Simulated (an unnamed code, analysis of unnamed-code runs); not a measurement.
## LiBr (Fm-3m): V_Li, q = −1

One charge state (−1) of a vacancy in LiBr (Fm-3m), run in a cell of 54 host atoms with 1 Li taken out.

Main program and level: unnamed code; plane-wave PAW DFT, PBE; relaxation and single points of a defect supercell at fixed charge in a uniform background.

### Step 1. Starting point

The cell holds 53 atoms: 26 Li and 27 Br. Its edges and angles: a = 11.686 Å, b = 11.686 Å, c = 11.686 Å, α = 60.0°, β = 60.0°, γ = 60.0°. It derives from LiBr (space group Fm-3m). Nearest the centre at fractional (0.667, 0.667, 0.333): Br28 at 2.75 Å, Br32 at 2.75 Å, Br44 at 2.75 Å, Br34 at 2.75 Å, Br46 at 2.75 Å, Br50 at 2.75 Å, Li35 at 3.90 Å, Li47 at 3.90 Å. The cell carries charge −1.

Coordinates:

```xyz
53
Lattice="0.0000 8.2633 8.2633 8.2633 0.0000 8.2633 8.2633 8.2633 0.0000" Properties=species:S:1:pos:R:3 pbc="T T T"
Li    0.0000    0.0000    0.0000
Br    2.7544    2.7544    2.7544
Li    2.7544    2.7544    0.0000
Br    5.5089    5.5089    2.7544
Li    5.5089    5.5089    0.0000
Br    8.2633    8.2633    2.7544
Li    2.7544    0.0000    2.7544
Br    5.5089    2.7544    5.5089
Li    5.5089    2.7544    2.7544
Br    8.2633    5.5089    5.5089
Li    8.2633    5.5089    2.7544
Br   11.0178    8.2633    5.5089
Li    5.5089    0.0000    5.5089
Br    8.2633    2.7544    8.2633
Li    8.2633    2.7544    5.5089
Br   11.0178    5.5089    8.2633
Li   11.0178    5.5089    5.5089
Br   13.7722    8.2633    8.2633
Li    0.0000    2.7544    2.7544
Br    2.7544    5.5089    5.5089
Li    2.7544    5.5089    2.7544
Br    5.5089    8.2633    5.5089
Li    5.5089    8.2633    2.7544
Br    8.2633   11.0178    5.5089
Li    2.7544    2.7544    5.5089
Br    5.5089    5.5089    8.2633
Li    5.5089    5.5089    5.5089
Br    8.2633    8.2633    8.2633
Li    8.2633    8.2633    5.5089
Br   11.0178   11.0178    8.2633
Li    5.5089    2.7544    8.2633
Br    8.2633    5.5089   11.0178
Li    8.2633    5.5089    8.2633
Br   11.0178    8.2633   11.0178
Li   11.0178    8.2633    8.2633
Br   13.7722   11.0178   11.0178
Li    0.0000    5.5089    5.5089
Br    2.7544    8.2633    8.2633
Li    2.7544    8.2633    5.5089
Br    5.5089   11.0178    8.2633
Li    5.5089   11.0178    5.5089
Br    8.2633   13.7722    8.2633
Li    2.7544    5.5089    8.2633
Br    5.5089    8.2633   11.0178
Li    5.5089    8.2633    8.2633
Br    8.2633   11.0178   11.0178
Li    8.2633   11.0178    8.2633
Br   11.0178   13.7722   11.0178
Li    5.5089    5.5089   11.0178
Br    8.2633    8.2633   13.7722
Br   11.0178   11.0178   13.7722
Li   11.0178   11.0178   11.0178
Br   13.7722   13.7722   13.7722
```

Screening for the image-charge correction: ε∞ = 3.56, ε0 = 12.63, from a response run on this crystal (DFPT, PBEsol) at that run's own cell.

The cell's shortest repeat is 11.7 Å.

### Step 2. Relaxation, PBE

Random displacements of about 0.05 Å break the site symmetry at the start, so that the relaxation can reach a distorted minimum if there is one. Forces are taken at the zone centre alone. The cell holds 1 electron more than the neutral one, with a uniform background that keeps it neutral on the whole.

Input file qm1.relax_smeared/input.yaml:

```yaml
crystal:
  lattice:
    - [0.0, 2.75444022, 2.75444022]
    - [2.75444022, 0.0, 2.75444022]
    - [2.75444022, 2.75444022, 0.0]
  atoms:
    - { symbol: Li, position: [0.0, 0.0, 0.0] }
    - { symbol: Br, position: [0.5, 0.5, 0.5] }
  supercell: [3, 3, 3]
  defects: [{ vacancy: 50 }]
total_charge: -1
basis:
  ecutwfc: 420
  xc_grid: 2
hamiltonian:
  xc: pbe
kpoints:
  mp_grid: { grid: [1, 1, 1] }
scf:
  occupations: { method: fermi_dirac, width: 0.01 }
  max_iter: 80
output:
  forces: true
  charged_corrections: { epsilon: 3.56, static_epsilon: 12.63 }
relax:
  f_tol: 0.01
  max_steps: 80
  random_displacement: { amplitude: 0.05, seed: 3510 }
checkpoint:
  write: "../qm1.relax_smeared.run"
  compress: false
  write_wavefunctions: true
  write_every: 100000
```

The run is started by

```sh
> dft run input.yaml --threads 4 --pin off --max-ram 7536MiB --backend cpu --events-out ev --progress --plain --runs-dir out
```

Numbers of over 12 decimals in the logs are rounded to 6 here.

The log of the run:

```text
[... repeated set-up lines and file paths are left out, and long positions are rounded to six places ...]
Engine: dft, aarch64-unknown-linux-gnu
Pseudopotentials: kind: paw
Pseudopotential: Li, paw, valence charge 3, recommended cutoff 420 eV (normal), Li.paw
Pseudopotential: Br, paw, valence charge 7, recommended cutoff 420 eV (normal), Br.paw
Functional definition: PBE
  parameter kappa = 0.804
  parameter beta = 0.066725
  exchange = pbe_x(kappa = kappa, mu = beta*pi^2/3)
  correlation = pbe_c(beta = beta)
Crystal: 53 atoms, lattice volume = 1128.480 Å³
Basis set: ecut = 420 eV, 22123 PW (Γ), exchange–correlation on 160×160×160 points (8 copies of the dense FFT grid, shifted against one another)
Bands: 187, of which v1, the nominal top of the filled ones, is band 134 counted from 1 (133 counted from 0)
Symmetry: 1 space group operations
k-points: 1
Non-local potential: Li, projectors of the file, l = 0: 3, l = 1: 2, l = 2: 1
Non-local potential: Br, projectors of the file, l = 0: 2, l = 1: 2, l = 2: 2
PAW form: soft (Blöchl's): semilocal exchange-correlation on the pseudo side does not see the compensation charge
PAW one-centre angular grid: Li, 110 points (default); XC on 64 Gauss nodes
PAW one-centre angular grid: Br, 110 points (default); XC on 64 Gauss nodes
Initial density: superposition of atomic densities (neutral atoms scaled as one to the charged cell's electrons: chi_scale 0, normalization atom), corrected by the library's trained network
Initial wavefunctions: pseudopotential atomic-orbital guess
Functional: x = pbe(κ = 0.804, μ = 0.219515), c = pbe(β = 0.066725)
SCF iter   1: F=—  HF=-80542.957932 eV  |F-HF|=—  |Δ(HF+E_count)|=         —  Δρ=1.71e-3  dr2=2.88e-2  ethr=1.77e-3  ⟨swp⟩=9.0  Hψ=896  notcnv=0  defer=31
preconditioner: auto → Resta (q_TF=auto, 2.147 Å⁻¹)  ε∞=2.9  [insulator: Δε(μ)=4.539 eV  Ē_g=11.802 eV  σ=0.010 eV  W_gap=1.00  n_scr=168 (ndim 8)  ℏωp=16.2 eV  f_vac=0.001  D(μ)=0.00/eV (n_scr^D=0)  ε∞_Penn≈2.9]
SCF iter   2: F=—  HF=-80542.951006 eV  |F-HF|=—  |Δ(HF+E_count)|=   6.93e-3  Δρ=9.44e-4  dr2=7.94e-3  ethr=1.08e-5  ⟨swp⟩=4.0  Hψ=325  notcnv=0  defer=44
SCF iter   3: F=—  HF=-80542.948073 eV  |F-HF|=—  |Δ(HF+E_count)|=   2.93e-3  Δρ=1.15e-4  dr2=2.96e-4  ethr=2.96e-6  ⟨swp⟩=3.0  Hψ=286  notcnv=0  defer=44
SCF iter   4: F=—  HF=-80542.948955 eV  |F-HF|=—  |Δ(HF+E_count)|=   8.82e-4  Δρ=3.73e-5  dr2=1.23e-5  ethr=1.10e-7  ⟨swp⟩=2.0  Hψ=224  notcnv=0  defer=44
iter 5 did not close the SCF: its close was put off for the readings that it lacked (scf_convergence_deferred on its scf_iter line)
SCF iter   5: F=-80542.948963 eV  HF=-80542.948963 eV  |F-HF|=5.67e-8  |Δ(HF+E_count)|=   8.58e-6  Δρ=7.53e-6  dr2=8.60e-7  ethr=4.60e-9  ⟨swp⟩=2.0  Hψ=230  notcnv=0  defer=44
SCF iter   6: F=-80542.948964 eV  HF=-80542.948964 eV  |F-HF|=3.91e-9  |Δ(HF+E_count)|=   1.62e-7  Δρ=2.13e-6  dr2=8.95e-8  ethr=3.21e-10  ⟨swp⟩=2.0  Hψ=554  notcnv=0
SCF 1 converged in 6 iterations: F = -80542.948964 eV  dr2 = 8.95e-8
  greatest PAW one-centre occupation: 1.000 electrons in one spin orbital (limit 2), on the Li atom at site 18 (counted from 0), in its partial waves of l = 0
relax step   1: F+E_penalty+E_count = -80542.94896351 eV  Δ(F+E_penalty+E_count) = +0.000e0 eV  max|allowed force component| = 4.962e-1 eV/Å  Δτ_max = 0.0000 Å  (6 SCF iters, dr2 threshold 2.50e-6 eV, accepted)
[... the SCF cycles and remarks between the steps are left out from here to the last step ...]
relax step   2: F+E_penalty+E_count = -80543.31221113 eV  Δ(F+E_penalty+E_count) = -3.632e-1 eV  max|allowed force component| = 1.489e-1 eV/Å  Δτ_max = 0.1949 Å  (5 SCF iters, dr2 threshold 1.54e-5 eV, accepted)
relax step   3: F+E_penalty+E_count = -80543.36460210 eV  Δ(F+E_penalty+E_count) = -5.239e-2 eV  max|allowed force component| = 6.318e-3 eV/Å  Δτ_max = 0.0739 Å  (5 SCF iters, dr2 threshold 1.39e-6 eV, accepted)
iter 1 solved again at ethr=2.83e-10 eV; its pass at ethr=3.10e-3 eV (dr2=7.58e-7 eV) is discarded
SCF iter   1: F=—  HF=-80543.364574 eV  |F-HF|=—  |Δ(HF+E_count)|=         —  Δρ=6.84e-6  dr2=7.61e-7  ethr=2.83e-10  ⟨swp⟩=1.0  Hψ=532  notcnv=0  defer=44
SCF iter   2: F=—  HF=-80543.364602 eV  |F-HF|=—  |Δ(HF+E_count)|=   2.85e-5  Δρ=3.72e-6  dr2=2.13e-7  ethr=2.83e-10  ⟨swp⟩=2.0  Hψ=277  notcnv=0  defer=44
SCF iter   3: F=-80543.364602 eV  HF=-80543.364602 eV  |F-HF|=3.74e-8  |Δ(HF+E_count)|=   2.69e-7  Δρ=1.22e-6  dr2=3.18e-8  ethr=3.73e-11  ⟨swp⟩=4.0  Hψ=539  notcnv=0
SCF 4 converged in 3 iterations: F = -80543.364602 eV  dr2 = 3.18e-8
relax step   4: F+E_penalty+E_count = -80543.36460235 eV  Δ(F+E_penalty+E_count) = -2.510e-7 eV  max|allowed force component| = 6.294e-3 eV/Å  Δτ_max = 0.0000 Å  (3 SCF iters, accepted)
NSCF: frozen V_eff on 1 k-points
the band table was solved once a step of the walk had ended and its energy, with any forces and stress, was formed, with the checks that follow a solve (1127 applications of the Hamiltonian). They found nothing against the state; [...]
SCF converged after 3 iterations
Free energy (F): -80543.364602 eV
Harris-Foulkes:  -80543.364602 eV  (|F-HF|=3.74e-8)
Internal energy: -80543.364602 eV  (E = F + TS)
E sigma→0 (E₀):  -80543.364602 eV
Fermi energy:    4.440215 eV
--- Per-component energies (eV) ---
  E_band       = -2695.551016
  E_kinetic    = 4201.529278
  E_local      = -8495.474847  (includes V_loc(G=0)·N_el)
  E_nonlocal   = 1037.831155
  E_hartree    = 2200.055771
  E_xc         = -7452.085638
  E_vxc        = -3195.898614  (∫ρ·V_xc dr)
  E_paw        = -61204.087583  (= ΣΔE_a)
  E_vpaw       = -643.649104  (= ΣTr[D̂ρ^β])
  E_aug_tail   = 0.000155  (compensation charges beyond the density's cutoff)
  E_ewald      = -10831.132894
  E_smearing   = -0.000000  (= −TS)
  E_closure    = 0.000000  (closes the sum)
  E_deformation_potential = -10.376567  (in the stress; not in F)
  Σ components = -80543.364602   (vs F -80543.364602, Δ=0.00e0)
--- Forces (eV/Å), atoms counted from 1 ---
  atom   1  Li    -0.00202405    -0.00060917     0.00260804
  atom   2  Br     0.00167323     0.00197755    -0.00154910
  [... 10 atoms left out ...]
  atom  13  Li     0.00040102     0.00087868    -0.00372632
  [... 1 atom left out ...]
  atom  15  Li    -0.00155203    -0.00579234    -0.00103139
  [... 12 atoms left out ...]
  atom  28  Br     0.00253339     0.00235792    -0.00464631
  [... 3 atoms left out ...]
  atom  32  Br    -0.00006584    -0.00412972     0.00022172
  [... 1 atom left out ...]
  atom  34  Br     0.00611819     0.00116059    -0.00115043
  [... 2 atoms left out ...]
  atom  37  Li    -0.00105272     0.00355724    -0.00392713
  [... 1 atom left out ...]
  atom  39  Li    -0.00159121     0.00102759    -0.00078124
  [... 4 atoms left out ...]
  atom  44  Br    -0.00118204    -0.00127187     0.00171942
  [... 1 atom left out ...]
  atom  46  Br    -0.00053909     0.00267741    -0.00227778
  [... 3 atoms left out ...]
  atom  50  Br     0.00017615    -0.00097805     0.00528782
  [... 3 atoms left out ...]
  max |Σ_I F_I| component: 2.82e-5 eV/Å
--- Charged-cell corrections in eV (Makov–Payne, q = -1.000 e, ε = 12.630) ---
  F (periodic)     = -80543.364602  (uncorrected; the corrections below are reported, never added to it)
  E_corr1          = +0.158147  (monopole, q²α_M/2εL)
  F Makov-Payne    = -80543.206456  (F + E_corr1; no measured alignment; for a localised charge, not one spread in a band: unchecked)
  no potential alignment in this run, which stands beside a crystal: run the host's input off dft write-host-input, and read the two finished runs by dft place-levels (neither reads a slab, a wire or a sheet, whose cell leaves a vacuum)
--- Band table (eV) ---
  k-point 0: bands = ["-42.6305", "-42.6304", "-42.6299", "-42.6297", [... 179 left out ...] "11.1742", "11.1746", "11.1748", "11.2221"]
--- Relaxed structure (4 steps of the walk, 4 accepted, 0 SCFs on fresh bases) ---
  F+E_penalty+E_count = -80543.36460235 eV   max|allowed force component| = 6.294e-3 eV/Å
  atoms:
    - { symbol: Li, position: [-0.002753, -0.002411, 0.003196] }
    - { symbol: Br, position: [0.167000, 0.166822, 0.167511] }
    [... 10 atoms left out ...]
    - { symbol: Li, position: [-0.007929, 0.666972, 0.008057] }
    [... 1 atom left out ...]
    - { symbol: Li, position: [-0.007281, 0.666409, 0.334035] }
    [... 12 atoms left out ...]
    - { symbol: Br, position: [0.494130, 0.494514, 0.505796] }
    [... 3 atoms left out ...]
    - { symbol: Br, position: [0.494175, 0.839561, 0.160806] }
    [... 1 atom left out ...]
    - { symbol: Br, position: [0.494289, 0.839341, 0.506006] }
    [... 2 atoms left out ...]
    - { symbol: Li, position: [0.666853, -0.007121, 0.007539] }
    [... 1 atom left out ...]
    - { symbol: Li, position: [0.666642, -0.007568, 0.333488] }
    [... 4 atoms left out ...]
    - { symbol: Br, position: [0.839271, 0.494117, 0.160975] }
    [... 1 atom left out ...]
    - { symbol: Br, position: [0.839393, 0.494292, 0.506165] }
    [... 3 atoms left out ...]
    - { symbol: Br, position: [0.839262, 0.839050, 0.161186] }
    [... 3 atoms left out ...]
```

The job ended after 15 s (4 threads of Arm Neoverse V2, shared host; peak memory 1 GiB; 56 s of CPU time).

The steps of the relaxation:

```tsv
step	energy less that of the first step (eV)	largest force component (eV/Å)
1	0.0000	0.4962
2	-0.3632	0.1489
3	-0.4156	0.0063
4	-0.4156	0.0063
```

The atoms that moved most (Å, from the sites as typed, ahead of the random displacement, the mean shift of all atoms taken out):

```tsv
atom	dx	dy	dz	length
Br46	0.001	0.099	0.001	0.099
Br32	0.000	-0.099	0.001	0.099
Br44	-0.098	0.000	-0.002	0.098
Br34	0.096	0.000	0.000	0.096
Br28	0.000	-0.003	-0.096	0.096
Br50	-0.001	0.001	0.094	0.094
Li9	0.067	-0.065	0.003	0.093
Li13	0.066	-0.001	-0.065	0.093
```

The largest force component ends at 0.0063 eV/Å, within the tolerance of 0.01 eV/Å. The energy fell by 0.42 eV, counted from the randomly displaced start.

The atoms nearest to the centre after the run:

```tsv
atom	distance (Å)
Br28	2.848
Br44	2.850
Br50	2.851
Br32	2.851
Br34	2.854
Br46	2.855
Li33	3.801
Li9	3.802
Li13	3.802
Li49	3.802
Li21	3.806
Li47	3.806
Li45	3.807
Li39	3.808
Li35	3.808
Li37	3.810
```

[end of part 1 of 2]

[Logs are printed without paths, hosts, clocks, repeated set-up lines and the standing remarks that a program may print on its own settings, such as how far it seeks lower states.]

[Hosts, paths, dates, database ids (printed as entryN), source tags and the programs' standing remarks are cut or masked in the printed files.]

[A defect's name tells the site on which it was built; relaxed atoms can leave that site.]

[For some hosts the program warned that the k-mesh of the response run may be too coarse for force constants and the static dielectric constant; such warnings are not shown here.]
